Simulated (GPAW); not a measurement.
**KZnF3: what the settings do to the optical spectrum**

Settings are changed, step by step, from a base run on KZnF3.

Calculated with GPAW 26.7.0; DFT, PBE, plane-wave PAW (GPAW data sets), scalar-relativistic, RPA, optical limit.

**1. Set-up**

The structure is cubic, space group Pm-3m (No. 221). The conventional cell has a = 4.050 Å, b = 4.050 Å, c = 4.050 Å, α = 90.00°, β = 90.00°, γ = 90.00°. Zn has 6 F at 2.02 Å nearest. Nearest to K lie 12 F at 2.86 Å. F has 2 Zn at 2.02 Å and 4 K at 2.86 Å nearest. Farther neighbours and most contacts between anions are not listed.

Coordinates:

```cif
data_structure
_symmetry_space_group_name_H-M 'Pm-3m'
_symmetry_Int_Tables_number 221
_cell_length_a 4.0500
_cell_length_b 4.0500
_cell_length_c 4.0500
_cell_angle_alpha 90.000
_cell_angle_beta 90.000
_cell_angle_gamma 90.000
_cell_volume 66.43
loop_
_atom_site_label
_atom_site_type_symbol
_atom_site_symmetry_multiplicity
_atom_site_Wyckoff_symbol
_atom_site_fract_x
_atom_site_fract_y
_atom_site_fract_z
_atom_site_occupancy
Zn1 Zn 1 b 0.50000 0.50000 0.50000 1
K1 K 1 a 0.00000 0.00000 0.00000 1
F1 F 3 c 0.50000 0.00000 0.50000 1
```

**2. Ground state**

The self-consistent density comes first; it also tells whether there is a gap, which decides the occupations and the need for a Drude term.

This step: DFT, PBE, plane-wave PAW (GPAW data sets), scalar-relativistic, ground state (GPAW 26.7.0).

Input file gs.py:

```python
from ase import Atoms
from ase.dft.bandgap import bandgap
from gpaw import GPAW, PW, FermiDirac

atoms = Atoms(['Zn', 'K', 'F', 'F', 'F'],
              cell=[[4.050000000000, 0.000000000000, 0.000000000000],
                    [0.000000000000, 4.050000000000, 0.000000000000],
                    [0.000000000000, 0.000000000000, 4.050000000000]],
              scaled_positions=[[0.500000000000, 0.500000000000, 0.500000000000],
                                [0.000000000000, 0.000000000000, 0.000000000000],
                                [0.500000000000, 0.000000000000, 0.500000000000],
                                [0.000000000000, 0.500000000000, 0.500000000000],
                                [0.500000000000, 0.500000000000, 0.000000000000]],
              pbc=[True, True, True])
atoms.calc = GPAW(mode=PW(500), xc='PBE', kpts={'size': (6, 6, 6), 'gamma': True},
                  occupations=FermiDirac(0.05), maxiter=150, txt='gs.txt')
print('energy (eV)', atoms.get_potential_energy())
print('Fermi level (eV)', atoms.calc.get_fermi_level())
print('valence electrons', atoms.calc.get_number_of_electrons())
print('gap (eV)', bandgap(atoms.calc, output=None)[0])
print('direct gap (eV)', bandgap(atoms.calc, direct=True, output=None)[0])
atoms.calc.write('gs.gpw')
```

Launch:

```bash
> OMP_NUM_THREADS=1 python gs.py
```

Numbers of over 12 decimals in the logs are rounded to 6 here.

Log:

```text
__  _  _
 | _ |_)|_||  |
 |__||  | ||/\| - 26.7.0

Versions:
  Python: 3.12.14
  ASE:    3.29.0
  Numpy:  2.5.5
  Scipy:  1.18.1
  Libxc:  7.0.0

Input parameters:
  mode=PW(ecut=500.0),
  kpts=MonkhorstPack(size=(6, 6, 6), gamma=True),
  maxiter=150,
  occupations=Occupations(name='fermi-dirac', width=0.05, fixmagmom=False),
  xc=XC(name='PBE')

Diagonalizing LCAO Hamiltonian
Converting LCAO to pw mode
   .---------.
[...]
|         24 |        11.217 |     0.000 |
|         25 |        12.764 |     0.000 |

Gap: 3.805 eV
Transition (v -> c):
  (s=0, k=19, n=20, [0.50, 0.50, 0.50]) -> (s=0, k=0, n=21, [0.00, 0.00, 0.00])
Direct/indirect transitions are different
Direct gap: 5.664 eV
Transition at: (s=0, k=0, n=20, [0.00, 0.00, 0.00])

--- standard output ---
energy (eV) -20.096341
Fermi level (eV) 3.646099
valence electrons 42.0
gap (eV) 3.804539
direct gap (eV) 5.664187
[key lines of the parts left out:]
Converged in 11 steps
Free energy:     -20.096341
dipole moment: (-26.853625, -26.853625, -26.853625)  # |e|*Ang
```

The job ended after 16 s (1 thread of Arm Neoverse V2, shared host; peak memory 0.16 GiB).

This step gave:

- energy: -20.10 eV
- Fermi energy: 3.646 eV
- gap on the k-mesh: 3.805 eV
- direct gap on the mesh: 5.664 eV
- electrons: 42

There is a gap, 3.80 eV on this mesh (points off the mesh can give less), so no carriers' term is needed.

**3. Bands for the response**

At the fixed density, many empty bands are solved on the mesh of the response, since the spectrum sums over them.

This step: DFT, PBE, plane-wave PAW (GPAW data sets), scalar-relativistic, bands at fixed density (GPAW 26.7.0).

Input file nscf.py:

```python
from ase.dft.bandgap import bandgap
from gpaw import GPAW, FermiDirac

calc = GPAW('gs.gpw').fixed_density(kpts={'size': (8, 8, 8), 'gamma': True}, nbands=51, convergence={'bands': 45},
                                    occupations=FermiDirac(0.001), txt='nscf.txt')
print('gap (eV)', bandgap(calc, output=None)[0])
print('direct gap (eV)', bandgap(calc, direct=True, output=None)[0])
print('top band over the Fermi level (eV)', min(calc.get_eigenvalues(kpt=k)[44] for k in range(len(calc.get_ibz_k_points()))) - calc.get_fermi_level())
calc.write('full.gpw', mode='all')
```

Launch:

```bash
> OMP_NUM_THREADS=1 python nscf.py
```

Log:

```text
Diagonalizing LCAO Hamiltonian
Converting LCAO to pw mode
convergence criteria:
- Maximum integral of absolute [eigenst]ate change: 4e-08 eV^2 / valence electron
maximum number of iterations: 150

SCF iterations
|iter     |      energy | eigst |  dens |
|iter:   1||             | +3.48 |       |
|iter:   2||             | +2.33 |       |
|iter:   3||             | +1.72 |       |
[...]
|iter:  15||             | -6.89 |       |
|iter:  16||             | -7.35 |       |
|iter:  17||             | -7.82c|       |
SCF steps: 17
  __  _  _
 | _ |_)|_||  |
 |__||  | ||/\| - 26.7.0

Versions:
  Python: 3.12.14
  ASE:    3.29.0
  Numpy:  2.5.5
  Scipy:  1.18.1
  Libxc:  7.0.0

Input parameters:
  mode=PW(ecut=500.0),
  convergence={'bands': 45},
  gpts=array([21, 21, 21]),
  kpts=MonkhorstPack(size=(8, 8, 8), gamma=True),
  maxiter=150,
  nbands=51,
  occupations=Occupations(name='fermi-dirac', width=0.001, fixmagmom=False),
  parallel={},
  xc=XC(name='PBE')

--- standard output ---
gap (eV) 3.804539
direct gap (eV) 5.664187
top band over the Fermi level (eV) 24.845063
```

The job ended after 65 s (1 thread; peak memory 0.22 GiB).

**4. Dielectric function, RPA**

Transitions between filled and empty bands, summed over the zone, give the optical response, so mesh, band count and broadening shape it.

The induced potential is part of this response.

This step: DFT, PBE, plane-wave PAW (GPAW data sets), scalar-relativistic, RPA, optical limit (GPAW 26.7.0).

Input file df.py:

```python
from gpaw.response.df import DielectricFunction

df = DielectricFunction('full.gpw', frequencies={'type': 'nonlinear', 'domega0': 0.03, 'omega2': 8},
                        ecut=60,
                        eta=0.2,
                        nbands=45,
                        txt='df.txt')
for direction in ['x']:
    df.get_dielectric_function(xc='RPA', direction=direction, filename=f'df_{direction}.csv')
```

Launch:

```bash
> OMP_NUM_THREADS=1 python df.py
```

Log:

```text
Using integrator: PointIntegrator
NonLinearFrequencyDescriptor(from 0.000 to 57.067 eV, 482 points)
Nonperiodic BCs:  [False False False]
Using integrator: PointIntegrator
NonLinearFrequencyDescriptor(from 0.000 to 57.067 eV, 482 points)
Nonperiodic BCs:  [False False False]

Calculating chi0 body with:
    Ground state adapter containing:
    Number of spins: 1
    Number of kpoints: 512
    Number of irreducible kpoints: 35
    Number of completely occupied states: 21
    Number of partially occupied states: 21

    Linear response parametrization:
    q_c: [0.0, 0.0, 0.0]
[...]
Calculating chi0 optical extensions with:
    Ground state adapter containing:
    Number of spins: 1
    Number of kpoints: 512
    Number of irreducible kpoints: 35
    Number of completely occupied states: 21
    Number of partially occupied states: 21

    Linear response parametrization:
    Number of frequency points: 482
    Planewave cutoff: 60.0
    Number of bands: 45
    Number of planewaves: 81
    Broadening (eta): 0.2
Integrating chi0 head and wings.

Symmetries of q_c:
    Direct symmetries (Uq -> q): 48
    Indirect symmetries (TUq -> q): 0
In total 48 allowed symmetries.

35 groups of equivalent kpoints. 93.1640625% reduction.

Integral kind: spectral function wings
```

The job ended after 11 s (1 thread; peak memory 0.4 GiB).

Read-outs, printed or worked out from the files:

- electronic dielectric constant ε∞, mean over x, y and z (by symmetry where fewer were run): 2.226
- main peak of Im epsilon, first axis: 13.06 eV

Values under the direct gap are tails of Lorentzian lines. The Im ε, E ∥ x by photon energy; read off at these points:

```csv
photon energy (eV),"Im ε, E ∥ x"
0.00,0
0.50,0.00205
1.00,0.00420
1.50,0.00654
2.00,0.00921
2.50,0.0124
3.00,0.0165
3.50,0.0219
4.00,0.0299
4.50,0.0431
5.00,0.0703
5.50,0.168
6.00,0.610
6.50,0.840
7.00,1.12
7.50,1.48
8.00,1.28
8.50,1.20
9.00,1.07
9.50,0.968
10.00,0.994
10.50,1.18
11.00,1.57
11.10,1.61
11.50,1.37
12.00,0.971
12.50,1.02
13.00,1.69
13.08,1.70
13.50,1.48
14.00,1.25
14.50,1.21
15.00,1.43
15.25,1.60
15.50,1.58
16.00,1.39
16.50,1.27
17.00,1.29
17.50,1.07
18.00,0.924
18.50,0.884
19.00,0.847
19.50,0.826
20.00,0.903
20.50,0.986
21.00,1.06
21.50,1.17
21.62,1.18
```

The most distinct maxima of the Im ε, E ∥ x lie at 7.50, 11.10, 13.08, 15.25 and 21.62 eV, the highest at 13.1 eV. 

**5. ALDA kernel**

The adiabatic LDA kernel adds short-range exchange and correlation to the response; in crystals it binds no excitons.

This step: DFT, PBE, plane-wave PAW (GPAW data sets), scalar-relativistic, linear-response TDDFT with the ALDA kernel, optical limit (GPAW 26.7.0).

df.py, as its differences from that of step 4:

```diff
@@ -8,2 +8,2 @@
 for direction in ['x']:
-    df.get_dielectric_function(xc='RPA', direction=direction, filename=f'df_{direction}.csv')
+    df.get_dielectric_function(xc='ALDA', direction=direction, filename=f'df_{direction}.csv')
```

Launch:

```bash
> OMP_NUM_THREADS=1 python df.py
```

Log:

```text
Using integrator: PointIntegrator
NonLinearFrequencyDescriptor(from 0.000 to 57.067 eV, 482 points)
Nonperiodic BCs:  [False False False]
Using integrator: PointIntegrator
NonLinearFrequencyDescriptor(from 0.000 to 57.067 eV, 482 points)
Nonperiodic BCs:  [False False False]

Calculating chi0 body with:
    Ground state adapter containing:
    Number of spins: 1
    Number of kpoints: 512
    Number of irreducible kpoints: 35
    Number of completely occupied states: 21
    Number of partially occupied states: 21

    Linear response parametrization:
    q_c: [0.0, 0.0, 0.0]
[...]
Calculating chi0 optical extensions with:
    Ground state adapter containing:
    Number of spins: 1
    Number of kpoints: 512
    Number of irreducible kpoints: 35
    Number of completely occupied states: 21
    Number of partially occupied states: 21

    Linear response parametrization:
    Number of frequency points: 482
    Planewave cutoff: 60.0
    Number of bands: 45
    Number of planewaves: 81
    Broadening (eta): 0.2
Integrating chi0 head and wings.

Symmetries of q_c:
    Direct symmetries (Uq -> q): 48
    Indirect symmetries (TUq -> q): 0
In total 48 allowed symmetries.

35 groups of equivalent kpoints. 93.1640625% reduction.

Integral kind: spectral function wings
```

Elapsed: 14 s, on 1 thread; peak memory 0.79 GiB.

This step gave:

- electronic dielectric constant ε∞, mean over x, y and z (by symmetry where fewer were run): 2.272
- main peak of Im epsilon, first axis: 13.03 eV

The runs together. Table of Im ε by photon energy; read off at these points:

```csv
photon energy (eV),base run,ALDA kernel
0.00,0,0
0.50,0.00205,0.00211
1.00,0.00420,0.00431
1.50,0.00654,0.00671
2.00,0.00921,0.00945
2.50,0.0124,0.0127
3.00,0.0165,0.0169
3.50,0.0219,0.0224
4.00,0.0299,0.0305
4.50,0.0431,0.0440
5.00,0.0703,0.0717
5.50,0.168,0.171
6.00,0.610,0.622
6.50,0.840,0.851
7.00,1.12,1.13
7.50,1.48,1.49
8.00,1.28,1.28
8.50,1.20,1.21
9.00,1.07,1.07
9.50,0.968,0.974
10.00,0.994,1.01
10.50,1.18,1.25
11.00,1.57,1.69
11.10,1.61,1.71
11.50,1.37,1.41
12.00,0.971,1.00
12.50,1.02,1.10
13.00,1.69,1.85
13.08,1.70,1.84
13.50,1.48,1.58
14.00,1.25,1.29
14.50,1.21,1.27
15.00,1.43,1.55
15.25,1.60,1.71
15.50,1.58,1.67
16.00,1.39,1.48
16.50,1.27,1.35
17.00,1.29,1.36
17.50,1.07,1.12
18.00,0.924,0.965
18.50,0.884,0.917
19.00,0.847,0.901
19.50,0.826,0.965
20.00,0.903,1.05
20.50,0.986,1.08
21.00,1.06,1.14
21.50,1.17,1.34
21.62,1.18,1.34
```

ε∞ goes from 2.23 to 2.27 and the main peak goes from 13.1 to 13.0 eV, at about the same cost with the bands' step included (this step alone took 14 s, against 11 s).

**6. Outcome**

* electronic dielectric constant ε∞, mean over x, y and z (by symmetry where fewer were run) (RPA): 2.23
* main peak of Im epsilon, first axis: 13.1 eV

What this shows: ε∞ moves in “ALDA kernel” (+2 %). On the mesh the gap is 3.80 eV and the least direct gap 5.66 eV, so on this mesh the band edges lie at different points. In the base spectrum excitons and phonon-assisted transitions are missing; PBE gaps are as a rule too small, which pulls the onset down and ε∞ up. The sum runs over mesh points, so small or evenly spaced maxima can still be ripples of the mesh. In this version of GPAW the matrix elements of the optical limit are incomplete, which can lower ε − 1 by up to a tenth where first-row anions or d states rule, and shift it by more in d metals.

[Machine, clock and banner lines and Python warnings are left out of the logs.]

[Logs are printed without paths, hosts, clocks, repeated set-up lines and the standing remarks that a program may print on its own settings, such as how far it seeks lower states.]

[Hosts, paths, dates, database ids (printed as entryN), source tags and the programs' standing remarks are cut or masked in the printed files.]
